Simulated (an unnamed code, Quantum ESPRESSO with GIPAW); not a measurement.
# Y2CN2O2: working out the 17O quadrupolar coupling

A plane-wave PAW calculation (PBEsol, the unnamed code) gives this electric field gradient, in 10²¹ V/m² and Cartesian axes, at one O site of Y2CN2O2 (atom 3; bound to Y4; site symmetry 3m):

```
      0.3087        0.0000        0.0000
      0.0000        0.3087        0.0000
      0.0000        0.0000       -0.6175
```

17O has spin 5/2, Q = -0.02558 barn and |γ|/2π = 5.7742 MHz/T. The cell is the P-3m1 form of a database entry, atoms relaxed, static and at 0 K. The PAW files were made for PBE.

**Task.** Find C_Q, η_Q and ν_Q, and the shift and width of the central transition under fast MAS at 9.4 T and 14.1 T.

1. The tensor is symmetric and traceless. Its eigenvalues, ordered by size, are V_xx = 0.3087, V_yy = 0.3087 and V_zz = -0.6175.

2. η_Q = (V_xx − V_yy)/V_zz = 0.000.

3. C_Q = eQV_zz/h. One unit of 10²¹ V/m² with one barn gives 24.18 MHz, so C_Q = 24.18 × −0.02558 × −0.6175 = 0.382 MHz. A spectrum shows its size, not its sign.

4. ν_Q = 3C_Q/[2I(2I−1)] = 0.057 MHz in size, and P_Q = |C_Q|√(1 + η²/3) = 0.382 MHz.

5. The resonances lie at ν0 = 54.28 and 81.42 MHz, so ν_Q/ν0 is 0.001 at most and second order holds. The centre of gravity moves by δ_Q = −(3/40)(P_Q/ν0)² F × 10⁶ ppm, with F = [I(I+1) − 3/4]/[I²(2I−1)²] = 0.08: -0.297 ppm at 9.4 T and -0.132 ppm at 14.1 T.

6. Summing the second-order term over orientations gives a full width of 0.636 ppm (0.035 kHz) and 0.283 ppm (0.023 kHz). In ppm both fall as 1/B²: (9.4/14.1)² = 0.444. The spinning rate must pass the static width for this shape to show cleanly.

Run time: 1.8 s on 4 threads of Arm Neoverse V1, shared host (unnamed code, SCF and fields at the nuclei, PBEsol, Y2CN2O2, 7 atoms, k-mesh 6×6×3, cutoff 420 eV).

[Banner, clock, file and message-heading lines were taken out of the pw.x and gipaw.x logs.]

[Logs are printed without paths, hosts, clocks, repeated set-up lines and the standing remarks that a program may print on its own settings, such as how far it seeks lower states.]

[Hosts, paths, dates, database ids (printed as entryN), source tags and the programs' standing remarks are cut or masked in the printed files.]

[This study's Quantum ESPRESSO runs used a patched development version (8.0dev).]
